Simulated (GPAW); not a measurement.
The Ag L₃ edge of atom 2 in AgI (F-43m), with 4 I at 2.80 Å (tetrahedral, site symmetry -43m), was computed in 2 ways: full core hole (charged cell) and no core hole. Program and functional: GPAW, LDA, Gaussian full width 2.4 eV up to 4 eV, rising linearly to 3.5 eV at 25 eV; cells of 2 and 12 atoms (the run without a hole in the smaller).

Each run is counted from its own lowest empty level or Fermi level and scaled to a mean of 1 over its first 20 eV.

| E (eV) | run 1 | run 2 |
| --- | --- | --- |
| -2.0 | 0.00 | 0.00 |
| -1.5 | 0.00 | 0.01 |
| -1.0 | 0.01 | 0.02 |
| -0.5 | 0.01 | 0.04 |
| 0.0 | 0.04 | 0.08 |
| 0.5 | 0.08 | 0.14 |
| 1.0 | 0.17 | 0.22 |
| 1.5 | 0.30 | 0.31 |
| 2.0 | 0.45 | 0.40 |
| 2.5 | 0.59 | 0.50 |
| 3.0 | 0.72 | 0.58 |
| 3.5 | 0.82 | 0.66 |
| 4.0 | 0.91 | 0.70 |
| 4.5 | 0.98 | 0.73 |
| 5.0 | 1.03 | 0.74 |
| 5.5 | 1.03 | 0.75 |
| 6.0 | 0.99 | 0.77 |
| 6.5 | 0.93 | 0.80 |
| 7.0 | 0.90 | 0.84 |
| 7.5 | 0.91 | 0.89 |
| 8.0 | 0.95 | 0.93 |
| 8.5 | 0.99 | 0.99 |
| 9.0 | 1.02 | 1.06 |
| 9.5 | 1.09 | 1.14 |
| 10.0 | 1.21 | 1.21 |
| 10.5 | 1.35 | 1.24 |
| 11.0 | 1.42 | 1.23 |
| 11.5 | 1.37 | 1.19 |
| 12.0 | 1.19 | 1.14 |
| 12.5 | 0.97 | 1.09 |
| 13.0 | 0.80 | 1.06 |
| 13.5 | 0.75 | 1.06 |
| 14.0 | 0.83 | 1.08 |
| 14.5 | 1.00 | 1.11 |
| 15.0 | 1.20 | 1.17 |
| 15.5 | 1.38 | 1.26 |
| 16.0 | 1.52 | 1.38 |
| 16.5 | 1.61 | 1.50 |
| 17.0 | 1.62 | 1.60 |
| 17.5 | 1.54 | 1.65 |
| 18.0 | 1.38 | 1.64 |
| 18.5 | 1.20 | 1.56 |
| 19.0 | 1.06 | 1.47 |
| 19.5 | 1.02 | 1.38 |
| 20.0 | 1.09 | 1.33 |
| 20.5 | 1.27 | 1.34 |
| 21.0 | 1.49 | 1.39 |
| 21.5 | 1.69 | 1.45 |
| 22.0 | 1.80 | 1.49 |
| 22.5 | 1.79 | 1.49 |
| 23.0 | 1.68 | 1.46 |
| 23.5 | 1.51 | 1.40 |
| 24.0 | 1.33 | 1.34 |
| 24.5 | 1.18 | 1.30 |
| 25.0 | 1.07 | 1.28 |
| 25.5 | 1.00 | 1.28 |
| 26.0 | 0.97 | 1.30 |
| 26.5 | 0.98 | 1.32 |
| 27.0 | 1.03 | 1.32 |
| 27.5 | 1.13 | 1.31 |
| 28.0 | 1.27 | 1.28 |
| 28.5 | 1.42 | 1.23 |
| 29.0 | 1.54 | 1.19 |
| 29.5 | 1.59 | 1.16 |
| 30.0 | 1.56 | 1.15 |
| 30.5 | 1.45 | 1.16 |
| 31.0 | 1.30 | 1.19 |
| 31.5 | 1.16 | 1.24 |
| 32.0 | 1.06 | 1.30 |

The database entry behind the starting cell differs from later determinations by our own check (about 0.3 % short), so it need not match the best structure at ambient conditions.

**Question.** Which run is which?

Run 1: no core hole (area from −2 to 6 eV 3.8, main maxima 5.2 eV (1.04), 11.0 eV (1.42), 16.8 eV (1.62), 22.2 eV (1.81) and 29.6 eV (1.59)). Run 2: full core hole (charged cell) (area from −2 to 6 eV 3.1, main maxima 10.6 eV (1.24), 17.6 eV (1.66), 22.4 eV (1.49) and 26.8 eV (1.32)). With each curve scaled to its own mean, the area from −2 to 6 eV with the hole is 3.1 against 3.8, and the centre of weight from −1 to 20 eV moves by +0.6 eV (first and strongest maxima below 20 eV: 5.2 eV (1.04), 11.0 eV (1.42) and 16.8 eV (1.62) without the hole, 10.6 eV (1.24) and 17.6 eV (1.66) with it): the weight at the onset falls.

What the underlying runs cost (GPAW, LDA, AgI, cutoff 430 eV), all on 4 MPI ranks of Arm Neoverse V2, shared host:

| run | atoms | k-mesh | spectrum's k-mesh | empty bands | core hole | wall time |
| --- | --- | --- | --- | --- | --- | --- |
| SCF | 2 | 7×7×7 | – | – | – | 6.4 s |
| core-level spectrum | 2 | 7×7×7 | 4×4×4 | 44 | – | 8.8 s |
| core-level spectrum | 12 | 2×2×2 | 2×2×2 | 244 | FCH | 3.6 min |

[Hosts, paths, dates, database ids (printed as entryN), source tags and the programs' standing remarks are cut or masked in the printed files.]

[Lists of maxima count a maximum above −3 eV only where it reaches 4 % of the highest in the window and stands out from its surroundings by 2 % of it (1.5 % where it reaches 55 %); shoulders and weaker maxima are passed over, and of the rest the first, up to two pre-edge ones and the few strongest are named.]
